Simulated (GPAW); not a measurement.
# Angle-resolved view of bilayer T-TaS2

Wanted: the bands by layer, the work function or ionisation potential, and valence spectra of bilayer T-TaS2. The plain 1×1 cell leaves out the charge-density wave that the real sheet forms. Spin–orbit coupling is left out of the bands unless a step names it.

Main program and level: GPAW 26.7.0; DFT, LDA, PAW datasets of GPAW, plane waves, scalar-relativistic.

## 1. The starting structure

It takes space group R-3m (No. 166, trigonal). Conventional cell: a = 3.382 Å, b = 3.382 Å, c = 37.907 Å, α = 90.00°, β = 90.00°, γ = 120.00°. Nearest to Ta lie 6 S at 2.47 Å. Nearest to S lie 3 Ta at 2.47 Å. Nearest to S lie 3 Ta at 2.47 Å. Farther neighbours and most contacts between anions are not listed.

As a file:

```
Ta S
1.0
     1.69091    0.97625   12.63583
    -1.69091    0.97625   12.63583
     0.00000   -1.95249   12.63583
Ta S
2 4
Direct
  0.91710 0.91710 0.91710
  0.08290 0.08290 0.08290
  0.62372 0.62372 0.62372
  0.37628 0.37628 0.37628
  0.78955 0.78955 0.78955
  0.21045 0.21045 0.21045
```

## 2. The crystal that the slab is cut from

The crystal itself, as given and without relaxation, is the reference for what the surface changes.

The input, run.py:

```python
import json
import numpy as np
from ase import Atoms
from ase.parallel import paropen
from gpaw import GPAW, PW, FermiDirac, Mixer, MixerDif, setup_paths

atoms = Atoms(['Ta', 'Ta', 'S', 'S', 'S', 'S'],
              cell=[[1.690906, 0.976245, 12.63583], [-1.690906, 0.976245, 12.63583], [0.0, -1.95249, 12.63583]],
              scaled_positions=[[0.917097, 0.917097, 0.917097], [0.082903, 0.082903, 0.082903], [0.623718, 0.623718, 0.623718], [0.376282, 0.376282, 0.376282], [0.789554, 0.789554, 0.789554], [0.210446, 0.210446, 0.210446]],
              pbc=(True, True, True))
params = dict(mode=PW(420),
              xc='LDA',
              kpts={'size': (14, 14, 14), 'gamma': True},
              occupations=FermiDirac(0.05),
              nbands=-12,
              maxiter=200,
              txt='gs.txt')
atoms.calc = calc = GPAW(**params)
atoms.get_potential_energy()
ef = calc.get_fermi_level()
nk, ns = len(calc.get_ibz_k_points()), calc.get_number_of_spins()
out = dict(free=atoms.get_potential_energy(force_consistent=True), ef=ef, nel=calc.get_number_of_electrons(), cell=atoms.cell[:], frac=atoms.get_scaled_positions(wrap=False),
           eig=[[calc.get_eigenvalues(k, s) for k in range(nk)] for s in range(ns)], forces=atoms.get_forces(apply_constraint=False))
out['site_potential'] = calc.get_atomic_electrostatic_potentials()
dense = calc.fixed_density(kpts={'size': (16, 16, 16), 'gamma': True}, txt='dos.txt')
out['eig_dense'] = [[dense.get_eigenvalues(k, s) for k in range(len(dense.get_ibz_k_points()))] for s in range(ns)]
dos = dense.dos(shift_fermi_level=False)
e = ef + np.arange(-30, 12, 0.05)
out['e'], out['dos'] = e - ef, dos.raw_dos(e, width=0.1)
with paropen('out.json', 'w') as f:
    json.dump(out, f, default=lambda a: a.tolist())
```

Launch:

```
$ OMP_NUM_THREADS=1 mpirun -n 4 gpaw python run.py > run.log
```

Numbers of over 12 decimals in the logs are rounded to 6 here.

What it wrote:

```text
__  _  _
 | _ |_)|_||  |
 |__||  | ||/\| - 26.7.0

units:  Angstrom and eV
cores:  4
OpenMP: True

Versions:

Paths:

Git-hashes:

OMP_NUM_THREADS: 1

Environment variables:
  GPAW_CPUPY:          False
  GPAW_DEBUG:          False
  GPAW_MPI_BACKEND:    cgpaw
  GPAW_MPI_OPTIONS:    None
  GPAW_NO_C_EXTENSION: False
  GPAW_NO_GPU_MPI:     False
  GPAW_TRACE:          False
  GPAW_USE_GPUS:       False

Input parameters:
  mode=PW(ecut=420.0),
  kpts=MonkhorstPack(size=(14, 14, 14), gamma=True),
  maxiter=200,
  nbands=-12,
  occupations=Occupations(name='fermi-dirac', width=0.05, fixmagmom=False),
  xc=XC(name='LDA')

Diagonalizing LCAO Hamiltonian
Converting LCAO to pw mode

       Ta

       S

       S

       S

       S

       Ta

Atoms  # Å, Bohr magnetons
|   | symbol |         x |         y |         z |    initial magnetic moments |
|---|--------|-----------|-----------|-----------|-----------------------------|
| 0 |     Ta | -0.000000 | -0.000000 | 34.764845 | ( 0.0000,  0.0000,  0.0000) |
| 1 |     Ta |  0.000000 |  0.000000 |  3.142645 | ( 0.0000,  0.0000,  0.0000) |
| 2 |      S | -0.000000 | -0.000000 | 23.643584 | ( 0.0000,  0.0000,  0.0000) |
| 3 |      S |  0.000000 | -0.000000 | 14.263906 | ( 0.0000,  0.0000,  0.0000) |
| 4 |      S | -0.000000 | -0.000000 | 29.930010 | ( 0.0000,  0.0000,  0.0000) |
| 5 |      S | -0.000000 |  0.000000 |  7.977480 | ( 0.0000,  0.0000,  0.0000) |

Unit cell  # Å
| periodic |         x |         y |         z |   lengths |    angles |
|----------|-----------|-----------|-----------|-----------|-----------|
|      yes |  1.690906 |  0.976245 | 12.635830 | 12.785790 | 15.199128 |
|      yes | -1.690906 |  0.976245 | 12.635830 | 12.785790 | 15.199128 |
|      yes |  0.000000 | -1.952490 | 12.635830 | 12.785790 | 15.199128 |

Number of symmetries: 4
Symmetry operations  # r_c * U_cc + t_c -> r_c
|   | kind |            matrix            |
|---|------|------------------------------|
| 0 |  E   |  1, 0, 0,  0, 1, 0,  0, 0, 1 |
| 1 |  σ   |  0, 1, 0,  1, 0, 0,  0, 0, 1 |
| 2 |  C2  |  0,-1, 0, -1, 0, 0,  0, 0,-1 |
| 3 |  i   | -1, 0, 0,  0,-1, 0,  0, 0,-1 |

BZ-sampling:
  Number of BZ points: 2744
  Number of IBZ points: 744

  Monkhorst-Pack size: [14, 14, 14]
  Monkhorst-Pack shift: [0.035714, 0.035714, 0.035714]

K-points  # in reciprocal-cell coordinates
|     |                                coordinates |     weight |
|-----|--------------------------------------------|------------|
|   0 | (  0.00000000,   0.00000000,   0.00000000) | 0.00036443 |
|   1 | (  0.00000000,   0.00000000,   0.07142857) | 0.00072886 |
|   2 | (  0.00000000,   0.00000000,   0.14285714) | 0.00072886 |
[...]
|   9 | (  0.07142857,  -0.07142857,   0.07142857) | 0.00145773 |
| ... |                                            |            |
| 743 | (  0.50000000,   0.50000000,   0.50000000) | 0.00036443 |

Plane wave coefficients: 2468
Cutoff: 420.0 eV

Spin-components: 1 (collinear spins)
Bands:           37
Projectors:      32
Spin-degeneracy: 2
Datatype:        complex128

  Storage: CPU
  Wave functions: 1_078_657_152 bytes (269_664_288 per core)
  Projectors: 757_975_296 bytes (189_493_824 per core)

Parallelization:
  kpt:    4
  domain: 1
  band:   1

Density:
  Valence electrons: 50.0
  Components: 1
  Grid points: [63 63 63]
  Charge: 0.0  # |e|

Potential:
  Grid points: [63 63 63]

species:
  Ta:
    name:    Tantalum
    Z:       73.0
    valence: 13
    core:    60
    charge:  0.0  # [|e|]
    file:    Ta.LDA.gz
    compensation charges:
      type: gauss
      rc: 0.42  # [Å]
      lmax: 2
    cutoffs:
      filter: 2.36  # [Å]
      core: 3.45  # [Å]
    projectors
    | kind |    occ | energy [eV] | rcut [Å] |
    |------|--------|-------------|----------|
    |   5s |  2.000 |     -72.979 |    1.365 |
    |   6s |  2.000 |      -5.599 |    1.365 |
    |   5p |  6.000 |     -39.590 |    1.349 |
    |   6p |  0.000 |      -1.483 |    1.349 |
    |   5d |  3.000 |      -3.794 |    1.307 |
    |    d |        |      23.417 |    1.307 |

    Using partial waves for Ta as LCAO basis

  S:
    name:    Sulfur
    Z:       16.0
    valence: 6
    core:    10
    charge:  0.0  # [|e|]
    file:    S.LDA.gz
    compensation charges:
      type: gauss
      rc: 0.24  # [Å]
      lmax: 2
    cutoffs:
      filter: 1.77  # [Å]
      core: 1.66  # [Å]
    projectors
    | kind |    occ | energy [eV] | rcut [Å] |
    |------|--------|-------------|----------|
    |   3s |  2.000 |     -17.278 |    0.974 |
    |   3p |  4.000 |      -7.106 |    0.979 |
    |    s |        |       9.933 |    0.974 |
    |    p |        |      20.105 |    0.979 |
    |    d |        |       0.000 |    0.900 |

    Using partial waves for S as LCAO basis

Reference energy: -891142.974937  # eV

eigensolver:
  PPCG
  Converge bands: occupied
  niter=2

density mixing:
  MSR1-Mixer
  Pratt-step length: 0.05
  Maximum mixing coefficient: 0.75
  Old densities: 10
  SVD Regularization: 0.005
  Good broyden scale: 1.0
  Trust region scale: 1.0
  Backstep threshold: 4.0
  History deletion threshold: 6.0
  Fourier metric: weight=20.0, sigma=0.015

occupation numbers:
  Fermi-Dirac:
    width: 0.0500  # eV

poisson solver:
  ecut: 3360.0  # eV

xc functional:
  name: None

Initialization done in: 173.710 s

convergence criteria:
- Maximum [total energy] change in last 3 cyles: 0.0005 eV / valence electron
- Maximum integral of absolute [dens]ity change: 0.0001 electrons / valence electron
- Maximum integral of absolute [eigenst]ate change: 4e-08 eV^2 / valence electron
maximum number of iterations: 200

SCF iterations
|iter     |     time |      energy | eigst |  dens |
|---------|----------|-------------|-------|-------|
|iter:   1|       0s |  -48.002999 | +0.24 |       |
```

It took 15 min on 4 MPI ranks of Arm Neoverse V1, shared host.

The run was cut off at its time limit.

(Part 1 of 5 ends here.)

[Logs are printed without paths, hosts, clocks, repeated set-up lines and the standing remarks that a program may print on its own settings, such as how far it seeks lower states.]

[Hosts, paths, dates, database ids (printed as entryN), source tags and the programs' standing remarks are cut or masked in the printed files.]

[Maps of the electrostatic potential energy from the unnamed code leave out the sawtooth potential of an applied field or a dipole correction, so their vacuum need not be flat; work functions include it.]
